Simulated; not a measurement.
# EuP2Rh2: which magnetic order is lowest

Aim: find out whether EuP2Rh2 carries moments, and which collinear order costs least.

Program: an electronic-structure code. Level of theory: LDA with U = 6 eV on Eu f; plane-wave spin-polarised DFT, collinear, default PAW files, self-consistent single point. Results are calculated unless marked as measured.

This is a report of a sequence of runs, with most program output left out.

## Step 1: The starting structure

It takes space group I4/mmm (No. 139, tetragonal). Conventional cell: a = 4.022 Å, b = 4.022 Å, c = 9.912 Å, α = 90.00°, β = 90.00°, γ = 90.00°. Eu has 8 P at 3.07 Å and 8 Rh at 3.19 Å nearest. Nearest to P lie 1 P at 2.29 Å and 4 Rh at 2.41 Å and 4 Eu at 3.07 Å. Nearest to Rh lie 4 P at 2.41 Å and 4 Rh at 2.84 Å and 4 Eu at 3.19 Å. Farther neighbours are not listed.

## Step 2: Run 1 (ferro +)

The first start has every moment pointing the same way.

Input file input.yaml:

```yaml
crystal:
  lattice:
    - [-2.01094095, 2.01094095, 4.95597432]
    - [2.01094095, -2.01094095, 4.95597432]
    - [2.01094095, 2.01094095, -4.95597432]
  atoms:
    - { symbol: Eu, position: [0.0, 0.0, 0.0], spin: 7.0 }
    - { symbol: P, position: [0.61562179, 0.61562179, 0.0] }
    - { symbol: P, position: [0.38437821, 0.38437821, 0.0] }
    - { symbol: Rh, position: [0.75, 0.25, 0.5] }
    - { symbol: Rh, position: [0.25, 0.75, 0.5] }
magnetization:
  spin_polarized: true
kpoints:
  mp_grid: { grid: [14, 14, 14] }
hamiltonian:
  xc: lda
  hubbard:
    sites: [{ species: Eu, l: f, u_eff: 6.0 }]
    projectors: ortho-atomic
scf:
  occupations: { method: fermi_dirac, width: 0.1 }
  lower_state_search: "off"
checkpoint:
  write: ground.run
  compress: false
  write_wavefunctions: false
  write_every: 100000
```

On the command line:

```bash
$ dft run input.yaml --threads 4 --pin off --max-ram 8192MiB --backend cpu --events-out ev --progress --plain --runs-dir out
```

Elapsed: 45 s, on 4 threads of Arm Neoverse V1, shared host; peak memory 1.4 GiB; 2.8 min of CPU time.

Site moment by atom:

```csv
atom,site moment (μB)
Eu1,6.82
P2,-0.01
P3,-0.01
Rh4,-0.01
Rh5,-0.01
```

The run ends ferromagnetic, with moments up to 6.82 μB.

## Step 3: Start 2: antiferro q=(0,0,1/2) +−

Wavevectors q are in fractions of the reciprocal vectors of the first cell as typed.

Now an order with opposed moments, at the same cutoff and smearing.

The cell is doubled to 10 atoms to hold this order.

input.yaml, the sections that differ from step 2:

```yaml
crystal:
  lattice:
    - [-2.01094095, 2.01094095, 4.95597432]
    - [2.01094095, -2.01094095, 4.95597432]
    - [4.0218819, 4.0218819, -9.91194864]
  atoms:
    - { symbol: Eu, position: [0.0, 0.0, 0.0], spin: 7.0 }
    - { symbol: Eu, position: [0.0, 0.0, 0.5], spin: -7.0 }
    - { symbol: P, position: [0.61562179, 0.61562179, 0.0] }
    - { symbol: P, position: [0.61562179, 0.61562179, 0.5] }
    - { symbol: P, position: [0.38437821, 0.38437821, 0.0] }
    - { symbol: P, position: [0.38437821, 0.38437821, 0.5] }
    - { symbol: Rh, position: [0.75, 0.25, 0.25] }
    - { symbol: Rh, position: [0.75, 0.25, 0.75] }
    - { symbol: Rh, position: [0.25, 0.75, 0.25] }
    - { symbol: Rh, position: [0.25, 0.75, 0.75] }
kpoints:
  mp_grid: { grid: [14, 14, 7] }
# magnetization, hamiltonian, scf, checkpoint: as in step 2
```

It took 1.8 min on 4 threads; peak memory 4.1 GiB.

Site moment by atom:

```csv
atom,site moment (μB)
Eu1,6.82
Eu2,-6.82
P3,0.00
P4,0.00
P5,0.00
P6,0.00
Rh7,0.00
Rh8,0.00
Rh9,0.00
Rh10,0.00
```

The run ends antiferromagnetic, with moments up to 6.82 μB, 0.178 meV an atom below the first run in free energy.

## Step 4: Start 3: antiferro q=(0,1/2,0) +−

The density is converged from the given moments; the state reached depends on that start.

The cell is doubled to 10 atoms to hold this order.

This run holds the same structure in another cell (b 5.714 → 11.428 Å, c 11.428 → 5.714 Å).

input.yaml, the sections that differ from step 3:

```yaml
crystal:
  lattice:
    - [-2.01094095, 2.01094095, 4.95597432]
    - [4.0218819, -4.0218819, 9.91194864]
    - [2.01094095, 2.01094095, -4.95597432]
  atoms:
    - { symbol: Eu, position: [0.0, 0.0, 0.0], spin: 7.0 }
    - { symbol: Eu, position: [0.0, 0.5, 0.0], spin: -7.0 }
    - { symbol: P, position: [0.61562179, 0.307810895, 0.0] }
    - { symbol: P, position: [0.61562179, 0.807810895, 0.0] }
    - { symbol: P, position: [0.38437821, 0.192189105, 0.0] }
    - { symbol: P, position: [0.38437821, 0.692189105, 0.0] }
    - { symbol: Rh, position: [0.75, 0.125, 0.5] }
    - { symbol: Rh, position: [0.75, 0.625, 0.5] }
    - { symbol: Rh, position: [0.25, 0.375, 0.5] }
    - { symbol: Rh, position: [0.25, 0.875, 0.5] }
kpoints:
  mp_grid: { grid: [14, 7, 14] }
# magnetization, hamiltonian, scf, checkpoint: as in step 3
```

Wall time 2.6 min (4 threads); peak memory 6.3 GiB; 10 min of CPU time.

Site moment by atom:

```csv
atom,site moment (μB)
Eu1,6.82
Eu2,-6.82
P3,0.00
P4,0.00
P5,0.00
P6,0.00
Rh7,-0.01
Rh8,0.01
Rh9,0.01
Rh10,-0.01
```

The run ends antiferromagnetic, with moments up to 6.82 μB, 0.821 meV an atom below the first run in free energy.

## Step 5: Run 4 (antiferro q=(1/2,1/2,1/2) +−)

A self-consistent run from these starting moments shows which magnetic state they lead to.

This order needs a doubled cell of 10 atoms.

This run holds the same structure in another cell (a 5.714 → 11.428 Å, b 11.428 → 9.912 Å, c 5.714 → 4.022 Å, α 138.8 → 90.0°, β 138.8 → 69.4°, γ 59.7 → 29.8°).

input.yaml, the sections that differ from step 4:

```yaml
crystal:
  lattice:
    - [-4.0218819, 4.0218819, 9.91194864]
    - [0.0, 0.0, 9.91194864]
    - [0.0, 4.0218819, 0.0]
  atoms:
    - { symbol: Eu, position: [0.0, 0.0, 0.0], spin: 7.0 }
    - { symbol: Eu, position: [0.5, 0.0, 0.0], spin: -7.0 }
    - { symbol: P, position: [0.0, 0.61562179, 0.0] }
    - { symbol: P, position: [0.5, 0.61562179, 0.0] }
    - { symbol: P, position: [0.0, 0.38437821, 0.0] }
    - { symbol: P, position: [0.5, 0.38437821, 0.0] }
    - { symbol: Rh, position: [0.0, 0.25, 0.5] }
    - { symbol: Rh, position: [0.5, 0.25, 0.5] }
    - { symbol: Rh, position: [0.5, 0.75, 0.5] }
    - { symbol: Rh, position: [0.0, 0.75, 0.5] }
kpoints:
  mp_grid: { grid: [7, 14, 14] }
# magnetization, hamiltonian, scf, checkpoint: as in step 4
```

Run time: 59 s. Hardware: 4 threads; peak memory 2.9 GiB; 3.9 min of CPU time.

The run ends antiferromagnetic, with moments up to 6.82 μB, 0.792 meV an atom below the first run in free energy.

## Step 6: The states side by side

Lowest of the starts tried; no proof of the ground state. Ranking, by row:

```csv
typed order,final state,order kept,energy over the lowest (meV an atom),energy (meV a magnetic atom),largest moment (μB),net moment (μB a cell),atoms
"antiferro q=(0,1/2,0) +-",antiferromagnetic,yes,0,0,6.824,0,10
"antiferro q=(1/2,1/2,1/2) +-",antiferromagnetic,yes,0.03,0.148,6.821,0,10
"antiferro q=(0,0,1/2) +-",antiferromagnetic,yes,0.643,3.214,6.819,0,10
ferro +,ferromagnetic,yes,0.821,4.106,6.82,6.961,5
```

## Step 7: Outcome

```json
{"lowest state found": "antiferromagnetic (typed antiferro q=(0,1/2,0) +−)", "largest site moment in that state": "6.82 μB", "net moment a cell in that state": "0 μB", "next state": "antiferromagnetic, 0.148 meV a magnetic atom higher"}
```

In words: Of the runs that finished, the antiferromagnetic state from the start «antiferro q=(0,1/2,0) +−» lies lowest, with moments up to 6.82 μB, 0.15 meV a magnetic atom below the next, another antiferromagnetic state. The two lowest states lie so close that the mesh, the functional or spin–orbit coupling could swap them. The moments on Eu change by no more than 1 % between the orders, so they keep their size. These are free energies at a smearing of 0.1 eV.

Caveats: Only free energies at a smearing of 0.1 eV are compared; with states at the Fermi level the differences shift at zero width. Only the starts of this study were tried, which is no proof of the ground state: further patterns and wavevectors are not in the ranking. The cell is a computed entry of a database, at its computed volume; whether it is the phase that this substance takes at low temperature was not checked, so the results belong to this structure alone. The program's own search for lower states was off in the run that this rests on. The 4f shell is half filled, so it carries no orbital moment to first order.

[Logs and program files are shortened in this print: banners, set-up blocks, solver, clock and traceback lines can be left out without a mark of their own.]

[Logs are printed without paths, hosts, clocks, repeated set-up lines and the standing remarks that a program may print on its own settings, such as how far it seeks lower states.]

[Hosts, paths, dates, database ids (printed as entryN), source tags and the programs' standing remarks are cut or masked in the printed files.]

[Where a cell is said to come from a database of computed structures, the database is the Materials Project.]
